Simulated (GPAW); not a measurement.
# BaHCl (P4/nmm): changed settings of a GW run in GPAW

What do changed inputs do to GW on BaHCl (P4/nmm)?

Calculated with GPAW 26.7.0; LDA and many-body steps on it, plane waves.

## 1. The structure

The structure is tetragonal, space group P4/nmm (No. 129). The conventional cell has a = 4.408 Å, b = 4.408 Å, c = 7.202 Å, α = 90.00°, β = 90.00°, γ = 90.00°. Ba has 4 H at 2.69 Å and 6 Cl at 3.13 to 4.07 Å nearest. Nearest to H lie 4 Ba at 2.69 Å. Nearest to Cl lie 6 Ba at 3.13 to 4.07 Å and 4 H at 3.35 Å. Farther neighbours and most contacts between anions are not listed.

Structure file:

```cif
data_structure
_symmetry_space_group_name_H-M 'P 1'
_symmetry_Int_Tables_number 1
_cell_length_a 4.4080
_cell_length_b 4.4080
_cell_length_c 7.2020
_cell_angle_alpha 90.000
_cell_angle_beta 90.000
_cell_angle_gamma 90.000
_cell_volume 139.94
loop_
_atom_site_label
_atom_site_type_symbol
_atom_site_fract_x
_atom_site_fract_y
_atom_site_fract_z
_atom_site_occupancy
Ba1 Ba 0.00000 0.50000 0.21500 1
Ba2 Ba 0.50000 0.00000 0.78500 1
H3 H 0.00000 0.00000 0.00000 1
H4 H 0.50000 0.50000 0.00000 1
Cl5 Cl 0.00000 0.50000 0.65000 1
Cl6 Cl 0.50000 0.00000 0.35000 1
```

The cell and positions come from the Crystallography Open Database and are kept as given unless a step says otherwise. Spin-orbit coupling is left out unless a step names it.

## 2. Base

This step: GPAW 26.7.0; G0W0 on LDA, plane waves, PAW.

Now the one-shot GW correction: screening in the RPA, then the self-energy of the levels asked for.

Contents of run.py:

```python
import json
import numpy as np
from gpaw.mpi import world
from gpaw.response.g0w0 import G0W0

gw = G0W0('full.gpw',
    filename='gw',
    kpts=[0, 1],
    bands=(16, 20),
    ecut=39,
    nbands=77,
    integrate_gamma='WS',
    ppa=True)
gw.calculate()
res = {mode: {k: v for k, v in r.items() if k != 'sigma_eskwn'}
       for mode, r in gw.all_results.items()}

if world.rank == 0:
    with open('result.json', 'w') as f:
        json.dump(res, f, default=lambda x: x.tolist())
```

Started as:

```sh
mpirun -n 4 gpaw python run.py
```

Numbers of over 12 decimals in the logs are rounded to 6 here.

Output:

```text
Using integrator: PointIntegrator
FrequencyGridDescriptor(from 0.000+0.000j to 0.000+27.211j eV, 2 points)
Nonperiodic BCs:  [False False False]
Using integrator: PointIntegrator
FrequencyGridDescriptor(from 0.000+0.000j to 0.000+27.211j eV, 2 points)
Nonperiodic BCs:  [False False False]
  ___  _ _ _
 |   || | | |
 | | || | | |
 |__ ||_____|
 |___|

BZ k-points: Symmetries present (total): 8

  [... matrices ...]
8 k-points: 2 x 2 x 2 Monkhorst-Pack grid + [1/4,1/4,1/4]
6 k-points in the irreducible part of the Brillouin zone
       k-points in crystal coordinates                weights
   0:     0.00000000    0.00000000    0.00000000          1/8
   1:     0.00000000    0.00000000    0.50000000          1/8
   2:     0.50000000    0.00000000    0.00000000          2/8
   3:     0.50000000    0.00000000    0.50000000          2/8
   4:     0.50000000    0.50000000    0.00000000          1/8
   5:     0.50000000    0.50000000    0.50000000          1/8

Distributing spins, k-points and bands (1 x 2 x 4) over 4 processes
Number of blocks: 1

Quasi particle states:
k-points (IBZ indices): [0, 1]
Band range: (16, 20)
  [... matrices ...]
Computational parameters:
Plane wave cut-off: 39 eV
Number of bands: 77
Coulomb cutoff: None
Broadening: 0.1 eV

fxc modes: GW
Kernel: RPA
Using Godby-Needs plasmon-pole approximation:
  Fitting energy: i*E0, E0 = 1.000 Hartree
Summing all q:

Calculating screened Coulomb potential
No Coulomb truncation
FrequencyGridDescriptor(from 0.000+0.000j to 0.000+27.211j eV, 2 points)
Removing empty qpoint cache files...

Calculating chi0 body with:
    Ground state adapter containing:
    Number of spins: 1
    Number of kpoints: 8
    Number of irreducible kpoints: 6
    Number of completely occupied states: 18
    Number of partially occupied states: 18
    Occupied states memory: 7.209778 M / cpu

    Linear response parametrization:
    q_c: [0.0, 0.0, 0.0]
    Number of frequency points: 2
    Planewave cutoff: 39.0
    Number of bands: 77
    Number of planewaves: 75
    Broadening (eta): 1e-06
    comm.size: 4
    kncomm.size: 4
    blockcomm.size: 1

    Memory estimate of potentially large arrays:
        chi0_wGG: 0.171661 M / cpu
Integrating chi0 body.

Symmetries of q_c:
    Direct symmetries (Uq -> q): 8
    Indirect symmetries (TUq -> q): 8
In total 16 allowed symmetries.

  [... matrices ...]
6 groups of equivalent kpoints. 25.0% reduction.

Integral kind: response function
Integrating chi0 head and wings.

Symmetries of q_c:
    Direct symmetries (Uq -> q): 8
    Indirect symmetries (TUq -> q): 8
In total 16 allowed symmetries.

  [... matrices ...]
6 groups of equivalent kpoints. 25.0% reduction.

Integral kind: response function wings

Calculating chi0 body with:
    Ground state adapter containing:
    Number of spins: 1
    Number of kpoints: 8
    Number of irreducible kpoints: 6
    Number of completely occupied states: 18
    Number of partially occupied states: 18
    Occupied states memory: 7.209778 M / cpu

    Linear response parametrization:
[... the further q-points ...]

Results:
f:      Occupation numbers
eps:     KS-eigenvalues [eV]
vxc:     KS vxc [eV]
exx:     Exact exchange [eV]
sigma:   Self-energies [eV]
dsigma:  Self-energy derivatives
Z:       Renormalization factors
qp:      QP-energies [eV]

k-point 0 (0): (0.000, 0.000, 0.000)                GW
band       f     eps     vxc     exx   sigma  dsigma       Z      qp
                                                                   GW
  16   1.000   2.919 -11.676 -15.085   2.468  -0.259   0.794   2.172
  17   1.000   3.547 -10.465 -13.372   2.100  -0.247   0.802   2.900
  18   0.000   7.447 -10.205  -5.419  -3.072  -0.181   0.847   8.898
  19   0.000   8.028 -11.459  -6.430  -3.184  -0.186   0.843   9.584

k-point 1 (1): (0.000, 0.000, 0.500)                GW
band       f     eps     vxc     exx   sigma  dsigma       Z      qp
                                                                   GW
  16   1.000   3.591 -10.524 -13.506   2.155  -0.247   0.802   2.927
  17   1.000   3.841 -14.108 -17.487   2.617  -0.239   0.807   3.226
  18   0.000   6.840  -9.547  -5.026  -2.977  -0.178   0.849   8.151
  19   0.000   7.756 -10.662  -5.845  -3.236  -0.180   0.848   9.095
```

Wall time 12 s (4 MPI ranks of Arm Neoverse V1, shared host); peak memory 1.5 GiB; 49 s of CPU time.

This step gave:

```yaml
g0w0_gap_on_the_points_computed: 4.925 eV
least_direct_g0w0_gap_on_the_computed_points: 4.925 eV
z_at_the_valence_top: 0.8072
z_at_the_conduction_bottom: 0.8492
starting_gap_on_the_mesh: 2.998 eV
k_of_the_valence_top: 0, 0, 0.5
k_of_the_conduction_bottom: 0, 0, 0.5
```

The gap on the mesh goes from 3.00 eV to 4.92 eV, a correction of +1.93 eV.

## 3. Fit frequency of the plasmon pole

run.py, as its differences from that of step 2:

```diff
@@ -9,6 +9,7 @@
     bands=(16, 20),
-    ecut=39,
-    nbands=77,
+    ecut=52,
+    nbands=119,
     integrate_gamma='WS',
-    ppa=True)
+    ppa=True,
+    E0=10.0)
 gw.calculate()
```

Started as:

```sh
mpirun -n 4 gpaw python run.py
```

Output:

```text
Using integrator: PointIntegrator
FrequencyGridDescriptor(from 0.000+0.000j to 0.000+10.000j eV, 2 points)
Nonperiodic BCs:  [False False False]
Using integrator: PointIntegrator
FrequencyGridDescriptor(from 0.000+0.000j to 0.000+10.000j eV, 2 points)
Nonperiodic BCs:  [False False False]
  ___  _ _ _
 |   || | | |
 | | || | | |
 |__ ||_____|
 |___|

BZ k-points: Symmetries present (total): 8

  [... matrices ...]
8 k-points: 2 x 2 x 2 Monkhorst-Pack grid + [1/4,1/4,1/4]
6 k-points in the irreducible part of the Brillouin zone
       k-points in crystal coordinates                weights
   0:     0.00000000    0.00000000    0.00000000          1/8
   1:     0.00000000    0.00000000    0.50000000          1/8
   2:     0.50000000    0.00000000    0.00000000          2/8
   3:     0.50000000    0.00000000    0.50000000          2/8
   4:     0.50000000    0.50000000    0.00000000          1/8
   5:     0.50000000    0.50000000    0.50000000          1/8

Distributing spins, k-points and bands (1 x 2 x 4) over 4 processes
Number of blocks: 1

Quasi particle states:
k-points (IBZ indices): [0, 1]
Band range: (16, 20)
  [... matrices ...]
Computational parameters:
Plane wave cut-off: 52 eV
Number of bands: 119
Coulomb cutoff: None
Broadening: 0.1 eV

fxc modes: GW
Kernel: RPA
Using Godby-Needs plasmon-pole approximation:
  Fitting energy: i*E0, E0 = 0.367 Hartree
Summing all q:

Calculating screened Coulomb potential
No Coulomb truncation
FrequencyGridDescriptor(from 0.000+0.000j to 0.000+10.000j eV, 2 points)
Removing empty qpoint cache files...

Calculating chi0 body with:
    Ground state adapter containing:
    Number of spins: 1
    Number of kpoints: 8
    Number of irreducible kpoints: 6
    Number of completely occupied states: 18
[...]
Number of frequency points: 2
    Planewave cutoff: 52.0
    Number of bands: 119
    Number of planewaves: 125
    Broadening (eta): 1e-06
    comm.size: 4
    kncomm.size: 4
    blockcomm.size: 1

    Memory estimate of potentially large arrays:
        chi0_wGG: 0.476837 M / cpu
Integrating chi0 body.

Symmetries of q_c:
    Direct symmetries (Uq -> q): 8
    Indirect symmetries (TUq -> q): 8
In total 16 allowed symmetries.

  [... matrices ...]
6 groups of equivalent kpoints. 25.0% reduction.

Integral kind: response function
Integrating chi0 head and wings.

Symmetries of q_c:
    Direct symmetries (Uq -> q): 8
    Indirect symmetries (TUq -> q): 8
In total 16 allowed symmetries.

  [... matrices ...]
6 groups of equivalent kpoints. 25.0% reduction.

Integral kind: response function wings

Calculating chi0 body with:
    Ground state adapter containing:
    Number of spins: 1
    Number of kpoints: 8
    Number of irreducible kpoints: 6
    Number of completely occupied states: 18
    Number of partially occupied states: 18
    Occupied states memory: 7.209778 M / cpu

    Linear response parametrization:
[... the further q-points ...]

Results:
f:      Occupation numbers
eps:     KS-eigenvalues [eV]
vxc:     KS vxc [eV]
exx:     Exact exchange [eV]
sigma:   Self-energies [eV]
dsigma:  Self-energy derivatives
Z:       Renormalization factors
qp:      QP-energies [eV]

k-point 0 (0): (0.000, 0.000, 0.000)                GW
band       f     eps     vxc     exx   sigma  dsigma       Z      qp
                                                                   GW
  16   1.000   2.919 -11.676 -15.085   2.364  -0.296   0.772   2.113
  17   1.000   3.547 -10.465 -13.372   1.951  -0.289   0.776   2.806
  18   0.000   7.447 -10.205  -5.419  -3.199  -0.196   0.836   8.773
[...]
k-point 1 (1): (0.000, 0.000, 0.500)                GW
band       f     eps     vxc     exx   sigma  dsigma       Z      qp
                                                                   GW
[...]
18   0.000   6.840  -9.547  -5.026  -3.084  -0.206   0.829   8.031
  19   0.000   7.756 -10.662  -5.845  -3.349  -0.211   0.826   8.968
```

Wall time 18 s (4 MPI ranks); peak memory 1.4 GiB.

Numbers from this step:

- G0W0 gap on the points computed: 4.912 eV
- least direct G0W0 gap on the computed points: 4.912 eV
- Z at the valence top: 0.7793
- Z at the conduction bottom: 0.8293
- starting gap on the mesh: 2.998 eV
- k of the valence top: 0, 0, 0.5
- k of the conduction bottom: 0, 0, 0.5

Against G0W0 in GPAW (2×2×2 mesh, 77 bands, screening to 39 eV, Godby-Needs plasmon pole), the gap moves by −0.013 eV.

## 4. Unknown treatment of q = 0

run.py, as its differences from that of step 3:

```diff
@@ -11,5 +11,4 @@
     nbands=119,
-    integrate_gamma='WS',
-    ppa=True,
-    E0=10.0)
+    integrate_gamma='analytic',
+    ppa=True)
 gw.calculate()
```

Started as:

```sh
mpirun -n 4 gpaw python run.py
```

Output:

```text

--- the script ended with ---
KeyError: 'analytic'
```

Run time: 12 s. Hardware: 4 MPI ranks; peak memory 0.48 GiB.

The run stopped with an error after 12 s.

The fault put into this input: unknown treatment of q = 0.

## 5. Side by side

Times are wall times on 4 MPI ranks of Arm Neoverse V1, shared host, good to a factor of about two.

```csv
run,mesh,bands,screening cutoff (eV),DFT gap (eV),gap on the mesh (eV),direct (eV),time
base,2×2×2,77,39,2.998,4.925,4.925,12 s
fit frequency of the plasmon pole,2×2×2,119,52,2.998,4.912,4.912,18 s
```

## 6. What came out

```yaml
base: 4.925 eV
fit_frequency_of_the_plasmon_pole: 4.912 eV
known_limits: not at the basis limit; no spin-orbit coupling; coarse k mesh
```

What this shows: Fit frequency of the plasmon pole: −0.013 eV against base (keys changed: ecut_chi, nbands and E0; the shift is their joint effect). Bands and cutoff are finite, so the gap is not at the basis limit. The miss can reach some tenths of an eV and take either sign; the mesh is an error of its own. These stock PAW sets were not made for GW. In the G0W0 runs levels were corrected at 2 k points alone, so a gap called «on the mesh» is the least over those, and an edge elsewhere would be missed. The 2×2×2 mesh is coarse for this cell, which bears on the long-range parts of exchange and screening. The many-body steps are scalar-relativistic: spin-orbit coupling is not in them.

[Paths, hosts, dates, memory and timing lines, banners, echoed tables and standing remarks are left out of the program output.]

[Logs are printed without paths, hosts, clocks, repeated set-up lines and the standing remarks that a program may print on its own settings, such as how far it seeks lower states.]

[Runs of the session that timed out or met a known fault of the program may be left out.]

[Hosts, paths, dates, database ids (printed as entryN), source tags and the programs' standing remarks are cut or masked in the printed files.]
